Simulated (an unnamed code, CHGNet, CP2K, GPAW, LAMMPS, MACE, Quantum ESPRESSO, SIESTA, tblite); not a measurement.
# SIESTA runs on free surface of ionic liquid ethylammonium methanesulfonate at 400 K (95 atoms)

How do the settings of SIESTA change the result for free surface of ionic liquid ethylammonium methanesulfonate at 400 K (95 atoms)? A plane-wave run serves as the yardstick.

Calculated with SIESTA 5.4.2; the method is named at each step.

### Step 1. Starting point

The cell holds 95 atoms: 15 C, 5 N, 55 H, 5 S and 15 O. Cell: a = 8.964 Å, b = 8.964 Å, c = 21.783 Å, α = 90.0°, β = 90.0°, γ = 90.0°. 5 ethylammonium, 5 methanesulfonate placed at random, at 1.24 g/cm³, as a film with 10 Å of vacuum; overlaps pushed apart, then 10 ps at 440 K with MMFF94 bonds, angles, torsions, charges and radii (Halgren, J. Comput. Chem. 17, 490 (1996)) in harmonic and 12-6 forms; charges of ions scaled by 0.8. Snapshot after 30 ps at 400 K and fixed volume. Vacuum lies along c.

The yardstick, on the same geometry:

| Item | Value |
| --- | --- |
| method | Kohn-Sham DFT, PBE, SSSP efficiency 1.3.0 pseudopotentials, plane waves (Quantum ESPRESSO 7.5); sssp-pbe-1.3.0-efficiency, cutoffs 60/480 Ry, Γ point |
| r.m.s. force component | 1.21 eV/Å |
| longest force | 6.85 eV/Å |
| gap (highest filled to lowest empty level) | 4.425 eV |
| time | 4.5 min on 4 MPI ranks of Arm Neoverse V2, shared host |
| CPU time | 18 min |

### Step 2. PBE, DZP, shift 0.01 Ry, mesh 500 Ry

Method: Kohn-Sham DFT, PBE, PseudoDojo 0.4.1 norm-conserving pseudopotentials (converted to PSML), numerical atomic orbitals (DZP), diagonalisation.

The .psml files are PseudoDojo norm-conserving potentials that we converted to this format, checked against plane waves on the same files for H, C, O, Si, Ge and Ca alone.

File input.fdf:

```
SystemLabel cell
NumberOfAtoms 95
NumberOfSpecies 5
%block ChemicalSpeciesLabel
  1 6 C
  2 7 N
  3 1 H
  4 16 S
  5 8 O
%endblock ChemicalSpeciesLabel
LatticeConstant 1.0 Ang
%block LatticeVectors
  8.96413 0.00000 0.00000
  0.00000 8.96413 0.00000
  0.00000 0.00000 21.78341
%endblock LatticeVectors
PAO.BasisSize DZP
PAO.EnergyShift 0.01 Ry
XC.Functional GGA
XC.Authors PBE
MeshCutoff 500 Ry
%block kgrid_Monkhorst_Pack
  1 0 0 0.0
  0 1 0 0.0
  0 0 1 0.0
%endblock kgrid_Monkhorst_Pack
SolutionMethod diagon
OccupationFunction FD
ElectronicTemperature 580 K
SCF.Mixer.Method Pulay
SCF.Mixer.Weight 0.15
SCF.Mixer.History 8
SCF.Mix Hamiltonian
MaxSCFIterations 300
SCF.DM.Tolerance 1e-04
SCF.H.Tolerance 1.0e-3 eV
WriteForces T
Write.HirshfeldPop T
Write.VoronoiPop T
Write.DM F
Write.H F
XML.Write F
AtomicCoordinatesFormat Fractional
%block AtomicCoordinatesAndAtomicSpecies
  0.93529 0.00427 0.88490 1
  0.81493 0.98161 0.93389 1
  0.86473 0.04589 0.99337 2
  0.03021 0.94622 0.90124 3
  0.89445 0.95273 0.84392 3
  0.96616 0.12735 0.88111 3
  0.79217 0.86674 0.94762 3
  0.70470 0.02968 0.92400 3
  0.97595 0.03089 0.00227 3
  0.80554 0.00600 0.02985 3
  0.84743 0.15763 0.99064 3
  0.47130 0.49071 0.00643 1
  0.41700 0.34520 0.03515 1
  0.26881 0.36127 0.05993 2
  0.56929 0.46825 0.97821 3
  0.37794 0.52866 0.97912 3
  0.49149 0.57322 0.04616 3
  0.48199 0.32413 0.07633 3
  0.42149 0.25780 0.99682 3
  0.19796 0.42852 0.03293 3
  0.26141 0.41262 0.10303 3
  0.20817 0.26458 0.06172 3
  0.61729 0.32992 0.39732 1
  0.63535 0.27110 0.33352 1
  0.55001 0.37198 0.29062 2
  0.65491 0.44269 0.39919 3
  0.50301 0.33024 0.41799 3
  0.68667 0.25864 0.42423 3
  0.60544 0.16208 0.33404 3
  0.75625 0.28281 0.32018 3
  0.43433 0.35141 0.29473 3
  0.56998 0.35651 0.24271 3
  0.56985 0.48405 0.30367 3
  0.68430 0.73945 0.11522 1
  0.58924 0.67574 0.16608 1
  0.49995 0.80838 0.19313 2
  0.77880 0.80804 0.12706 3
  0.74339 0.65444 0.09392 3
  0.62509 0.79460 0.07784 3
  0.65622 0.63834 0.20640 3
  0.51186 0.59064 0.15057 3
  0.44106 0.77922 0.23521 3
  0.42835 0.85520 0.16078 3
  0.58191 0.88641 0.20752 3
  0.21746 0.01172 0.31638 1
  0.14117 0.05745 0.25313 1
  0.06626 0.92477 0.23087 2
  0.29559 0.92194 0.30660 3
  0.27345 0.09461 0.34049 3
  0.13026 0.96701 0.34705 3
  0.21781 0.09614 0.22387 3
  0.05210 0.14493 0.25905 3
  0.01861 0.95774 0.18996 3
  0.97221 0.90392 0.25580 3
  0.12907 0.82339 0.22584 3
  0.15930 0.78654 0.02824 1
[... 35 atom lines left out ...]
  0.53215 0.84170 0.34040 5
  0.71617 0.79088 0.44991 3
  0.88112 0.80614 0.40655 3
  0.75232 0.95321 0.41334 3
%endblock AtomicCoordinatesAndAtomicSpecies
```

The run is started by

```
$ OMP_NUM_THREADS=1 mpirun -np 2 siesta < input.fdf > output.txt
```

Log:

```text
Version         : 5.4.2
reinit: System Name:
reinit: System Label: cell
initatom: Reading input for the pseudopotentials and atomic orbitals ----------
Species number:   1 Atomic number:    6 Label: C
Species number:   2 Atomic number:    7 Label: N
Species number:   3 Atomic number:    1 Label: H
Species number:   4 Atomic number:   16 Label: S
Species number:   5 Atomic number:    8 Label: O
Ground state valence configuration (from tables):   2s02  2p02  3d00  4f00
Ground state valence configuration (from tables):   2s02  2p03  3d00  4f00
Ground state valence configuration (from tables):   1s01  2p00  3d00  4f00
Ground state valence configuration (from tables):   3s02  3p04  3d00  4f00
Ground state valence configuration (from tables):   2s02  2p04  3d00  4f00
---- Processing specs for species: C
GGA--PBE XC_GGA_X_PBE--XC_GGA_C_PBE pb
---- Processing specs for species: N
GGA--PBE XC_GGA_X_PBE--XC_GGA_C_PBE pb
---- Processing specs for species: H
GGA--PBE XC_GGA_X_PBE--XC_GGA_C_PBE pb
---- Processing specs for species: S
GGA--PBE XC_GGA_X_PBE--XC_GGA_C_PBE pb
---- Processing specs for species: O
GGA--PBE XC_GGA_X_PBE--XC_GGA_C_PBE pb
C pseudopotential only contains V_ls up to l=1 -- lmxkb reset.
N pseudopotential only contains V_ls up to l=1 -- lmxkb reset.
H pseudopotential only contains V_ls up to l=1 -- lmxkb reset.
S pseudopotential only contains V_ls up to l=2 -- lmxkb reset.
O pseudopotential only contains V_ls up to l=2 -- lmxkb reset.
Using PAO.SplitTailNorm
%block ChemicalSpeciesLabel
    1    6 C                       # Species index, atomic number, species label
    2    7 N                       # Species index, atomic number, species label
    3    1 H                       # Species index, atomic number, species label
    4   16 S                       # Species index, atomic number, species label
    5    8 O                       # Species index, atomic number, species label
%endblock ChemicalSpeciesLabel
[... lines left out ...]
Total number of electrons:   260.000000
[... lines left out ...]
outcell: Cell volume (Ang**3)        :   1750.4196
Gamma-point calculation with multiply-connected orbital pairs
Gamma-point calculation with multiply-connected orbital pairs
Folding of H and S implicitly performed
Folding of H and S implicitly performed
new_DM -- step:     1
Initializing Density Matrix...
Attempting to read DM from file... Failed...
DM filled with atomic data:
InitMesh: MESH = 128 x 128 x 300 = 4915200
InitMesh: Mesh cutoff (required, used) =   500.000   524.195 Ry
stepf: Fermi-Dirac step function
        iscf     Eharris(eV)        E_KS(eV)     FreeEng(eV)     dDmax    Ef(eV) dHmax(eV)
   scf:    1   -12903.270414   -12947.884481   -12947.884481  1.945772 -5.591685  7.394070
   scf:    2   -12986.592828   -12968.774427   -12968.774427  0.057499 -5.734248  5.092502
   scf:    3   -12983.053731   -12981.481151   -12981.481151  0.117379 -3.766766  1.597092
[...]
scf:   11   -12982.298394   -12982.298395   -12982.298395  0.000093 -3.258753  0.002962
   scf:   12   -12982.298397   -12982.298396   -12982.298396  0.000079 -3.258727  0.000426
SCF Convergence by DM+H criterion
max |DM_out - DM_in|         :     0.0000791805
max |H_out - H_in|      (eV) :     0.0004255615
SCF cycle converged after 12 iterations
Using DM_out to compute the final energy and forces
siesta: E_KS(eV) =           -12982.2984
siesta: E_KS - E_eggbox =    -12982.2984
siesta: Atomic forces (eV/Ang):
     1   -1.356430    1.775931    1.318502
     2    0.265909    0.013650    0.750287
     3   -0.808516   -0.457532   -0.772174
[...]
94    2.155050   -0.534263    0.019322
    95    0.097790    0.642351   -0.336744
----------------------------------------
   Tot    0.013304   -0.005529    0.001668
----------------------------------------
   Max    5.881664
   Res    1.457146    sqrt( Sum f_i^2 / 3N )
----------------------------------------
   Max    5.881664    constrained
Stress tensor Voigt[x,y,z,yz,xz,xy] (kbar):      -33.86      -44.45      -24.37        3.14       -0.98       -0.38
(Free)E + p*V (eV/cell)   -12944.9068
Target enthalpy (eV/cell)   -12982.2984
siesta: Program's energy decomposition (eV):
siesta: Ebs     =     -3458.764532
siesta: Eions   =     20728.008525
siesta: Ena     =      4476.755024
siesta: Ekin    =      8682.543529
siesta: Enl     =     -1259.613193
siesta: DEna    =      -185.223030
siesta: DUscf   =        29.201975
siesta: Ex      =     -3702.149271
siesta: Ec      =      -295.804906
siesta: Exc     =     -3997.954176
siesta: Eharris =    -12982.298397
siesta: Etot    =    -12982.298396
siesta: FreeEng =    -12982.298396
siesta: Final energy (eV):
siesta:  Band Struct. =   -3458.764532
siesta:       Kinetic =    8682.543529
siesta:       Hartree =   40355.671288
siesta:         Exch. =   -3702.149271
siesta:         Corr. =    -295.804906
siesta:   Exch.-corr. =   -3997.954176
siesta:  Ion-electron =  -88379.240925
siesta:       Ion-ion =   30356.681888
siesta:         Total =  -12982.298396
siesta:         Fermi =      -3.258727
siesta: Stress tensor (static) (eV/Ang**3):
siesta:    -0.021134   -0.000235   -0.000613
siesta:    -0.000235   -0.027741    0.001961
siesta:    -0.000613    0.001961   -0.015209
siesta: Cell volume =       1750.419561 Ang**3
siesta: Pressure (static):
siesta:                Solid            Molecule  Units
siesta:           0.00023266          0.00036771  Ry/Bohr**3
siesta:           0.02136149          0.03376178  eV/Ang**3
siesta:          34.22488135         54.09233483  kBar
    Orbital volume contribution        =          25.774855 eV
    (Free)E + p_basis*V_orbitals       =      -12956.523541 eV
    (Free)Eharris+ p_basis*V_orbitals  =      -12956.523542 eV
Hirshfeld Atomic Populations:
Atom #   charge [q] valence [e]  Species
     1    -0.071230    4.071230  C
     2     0.037075    3.962925  C
     3     0.018734    4.981266  N
     4     0.034492    0.965508  H
     5     0.043783    0.956217  H
     6     0.034617    0.965383  H
[...]
12    -0.074786    4.074786  C
[...]
14     0.016283    4.983717  N
[...]
25     0.006701    4.993299  N
[...]
57     0.408004    5.591996  S
    58    -0.220487    6.220487  O
    59    -0.247798    6.247798  O
    60    -0.216581    6.216581  O
[...]
65     0.387480    5.612520  S
[...]
73     0.401923    5.598077  S
[...]
--------------------
 Total     0.000009
Voronoi Atomic Populations:
Atom #   charge [q] valence [e]  Species
[...]
36     0.025726    4.974274  N
[...]
47     0.016920    4.983080  N
[...]
80    -0.052220    4.052220  C
    81     0.523540    5.476460  S
[...]
88    -0.052319    4.052319  C
    89     0.520668    5.479332  S
[...]
91    -0.289649    6.289649  O
    92    -0.353718    6.353718  O
[...]
94     0.010153    0.989847  H
    95     0.009768    0.990232  H
--------------------
 Total     0.000008
```

Banners, paths, timers and routine set-up lines are dropped from the logs unmarked, and long logs keep their key lines alone; longer cuts are marked.

Against the reference:

```
r.m.s. force component                           : 1.457 eV/Å
r.m.s. difference of force components            : 407.8 meV/Å
longest difference of force vectors              : 1196 meV/Å
force difference over r.m.s. force               : 33.71 %
slope of forces against the reference's          : 1.169
correlation of force components                  : 0.9702
gap (highest filled to lowest empty level) : 5.247 eV
gap difference                                   : 0.8212 eV
```

This run lies far from the reference in forces at the same functional.

Length of the force difference by element (eV/Å):

```csv
element,atoms,mean,most
C,15,0.62,0.91
H,55,0.69,1.2
N,5,0.41,0.51
O,15,0.88,1.1
S,5,0.33,0.42
```

Levels nearest the highest filled one (eV from it): -1.26, -1.14, -1.13, -1.11, -1.08, -1.03, -0.95, -0.85, -0.78, -0.13, -0.09, 0.00, 5.25, 5.67, 6.14, 6.26, 6.33, 6.41, 6.59, 6.63, 6.78, 6.90, 7.01, 7.06.

The surroundings of H10, picked at random, nearest first, numbered as they follow in the input and with coordinates relative to it.

```csv
atom,x,y,z,distance (Å),bonds,Hirshfeld charge (e),Fx,Fy,Fz (eV/Å)
H10,0.00,0.00,0.00,0.00,1,0.12,-0.46,-0.09,1.00
N3,0.53,0.36,-0.79,1.02,4,0.02,-0.81,-0.46,-0.77
H11,0.38,1.36,-0.85,1.65,1,0.09,0.05,1.87,0.01
H9,1.53,0.22,-0.60,1.66,1,0.09,1.07,0.08,0.15
C2,0.08,-0.22,-2.09,2.10,4,0.04,0.27,0.01,0.75
O68,-1.03,0.88,1.68,2.16,1,-0.27,-0.92,-1.93,-0.79
H7,-0.12,-1.25,-1.79,2.19,1,0.03,0.07,-1.35,-0.65
H8,-0.90,0.21,-2.31,2.49,1,0.04,-0.35,0.49,-0.36
O58,1.79,-0.64,1.62,2.50,1,-0.22,-2.87,0.62,2.34
```

Forces lie 34 % from the reference's.

### Step 3. PBE, DZP, shift 0.02 Ry, mesh 500 Ry

Method: Kohn-Sham DFT, PBE, PseudoDojo 0.4.1 norm-conserving pseudopotentials (converted to PSML), numerical atomic orbitals (DZP), diagonalisation.

input.fdf: that of step 2 with these lines changed.

```diff
@@ -17,3 +17,3 @@
 PAO.BasisSize DZP
-PAO.EnergyShift 0.01 Ry
+PAO.EnergyShift 0.02 Ry
 XC.Functional GGA
```

Log:

```text
Version         : 5.4.2
reinit: System Name:
reinit: System Label: cell
initatom: Reading input for the pseudopotentials and atomic orbitals ----------
Species number:   1 Atomic number:    6 Label: C
Species number:   2 Atomic number:    7 Label: N
Species number:   3 Atomic number:    1 Label: H
Species number:   4 Atomic number:   16 Label: S
[... lines left out ...]
SCF Convergence by DM+H criterion
[... lines left out ...]
SCF cycle converged after 12 iterations
[... lines left out ...]
   Max    5.765429
[... lines left out ...]
   Max    5.765429    constrained
Stress tensor Voigt[x,y,z,yz,xz,xy] (kbar):      -19.68      -29.73      -11.59        3.33       -0.26       -0.81
[... lines left out ...]
siesta: FreeEng =    -12975.136103
[... lines left out ...]
siesta:         Fermi =      -2.940526
[... lines left out ...]
siesta:          20.33341979         34.70683865  kBar
[... lines left out ...]
    25     0.048536    4.951464  N
[...]
57     0.390691    5.609309  S
    58    -0.215291    6.215291  O
    59    -0.243096    6.243096  O
    60    -0.206487    6.206487  O
[...]
65     0.370945    5.629055  S
[...]
73     0.384628    5.615372  S
[...]
--------------------
 Total     0.000002
Voronoi Atomic Populations:
Atom #   charge [q] valence [e]  Species
[...]
36     0.087762    4.912238  N
[...]
47     0.077455    4.922545  N
[...]
80    -0.008870    4.008870  C
    81     0.535971    5.464029  S
[...]
88    -0.009233    4.009233  C
    89     0.532485    5.467515  S
[...]
91    -0.282105    6.282105  O
    92    -0.349981    6.349981  O
[...]
94    -0.006169    1.006169  H
    95    -0.007822    1.007822  H
--------------------
 Total     0.000002
```

Against the reference:

| Quantity | Value |
| --- | --- |
| r.m.s. force component | 1.393 eV/Å |
| r.m.s. difference of force components | 362.1 meV/Å |
| longest difference of force vectors | 1037 meV/Å |
| force difference over r.m.s. force | 29.93 % |
| slope of forces against the reference's | 1.118 |
| correlation of force components | 0.9711 |
| gap (highest filled to lowest empty level) | 5.38 eV |
| gap difference | 0.9547 eV |

This run lies far from the reference in forces at the same functional.

Against the first run (34 %), the force difference from the reference is 30 %: tighter orbitals come nearer here, likely by a cancellation of errors.

### Step 4. All runs compared

Differences are against the plane-wave reference, forces as r.m.s. over components; share is that over the reference's r.m.s. force, slope the least-squares factor from reference forces to these. Total energies of different programs have different zeros and aren't compared.

```csv
run,"Δ force, r.m.s. (meV/Å)",share (%),slope,Δ gap (eV),cores,CPU time,memory (GiB)
reference,-,-,-,-,4,18 min,4.3
"SIESTA PBE, DZP, shift 0.01 Ry, mesh 500 Ry",408,33.7,1.169,0.821,2,-,-
"SIESTA PBE, DZP, shift 0.02 Ry, mesh 500 Ry",362,29.9,1.118,0.955,2,-,-
```

CPU time is summed over cores on a shared host, where runs went side by side, so it is rough. Memory under MPI is the largest rank's times the ranks.

### Step 5. Results

```json
{
 "nearest in forces": "SIESTA PBE, DZP, shift 0.02 Ry, mesh 500 Ry, 30 %"
}
```

In words: The PBE runs in local orbitals differ by 30 % (SIESTA PBE, DZP, shift 0.02 Ry, mesh 500 Ry) to 34 % (SIESTA PBE, DZP, shift 0.01 Ry, mesh 500 Ry); basis, grid and potentials can all enter. Of the electronic-structure runs, SIESTA PBE, DZP, shift 0.02 Ry, mesh 500 Ry comes nearest, at 30 %. SIESTA PBE, DZP, shift 0.01 Ry, mesh 500 Ry stiffens the forces by a factor of 1.17 while following their directions (correlation 0.970); the slopes of the 2 SIESTA runs lie between 1.12 and 1.17. At the same functional, gaps differ from the reference's 4.43 eV by between +0.82 and +0.95 eV. A likely cause of the wide gaps: compact atomic orbitals describe empty levels worse than filled ones. With short bonds to hydrogen, sets of potentials differ among themselves by several per cent in forces even at converged cutoffs, so the reference isn't exact here either. The network of contacts between molecules at the start is that of the classical potential that made the cell, and needn't be the one that DFT or experiment would give. The reference's PBE has no dispersion term, which matters for the binding between molecules or layers. The electronic-structure runs sample only Γ, in a cell whose shortest periodic width is 9 Å.

[Also dropped from logs without a mark: logging warnings of Python, and SIESTA's first energy breakdown and zero terms.]

[Logs are printed without paths, hosts, clocks, repeated set-up lines and the standing remarks that a program may print on its own settings, such as how far it seeks lower states.]

[Hosts, paths, dates, database ids (printed as entryN), source tags and the programs' standing remarks are cut or masked in the printed files.]

[The MMFF94 radii named for the starting cell were scaled by 0.96; in molecules described by MMFF94, hydrogen bound to N, O or S took a small fixed 12-6 site in their place.]
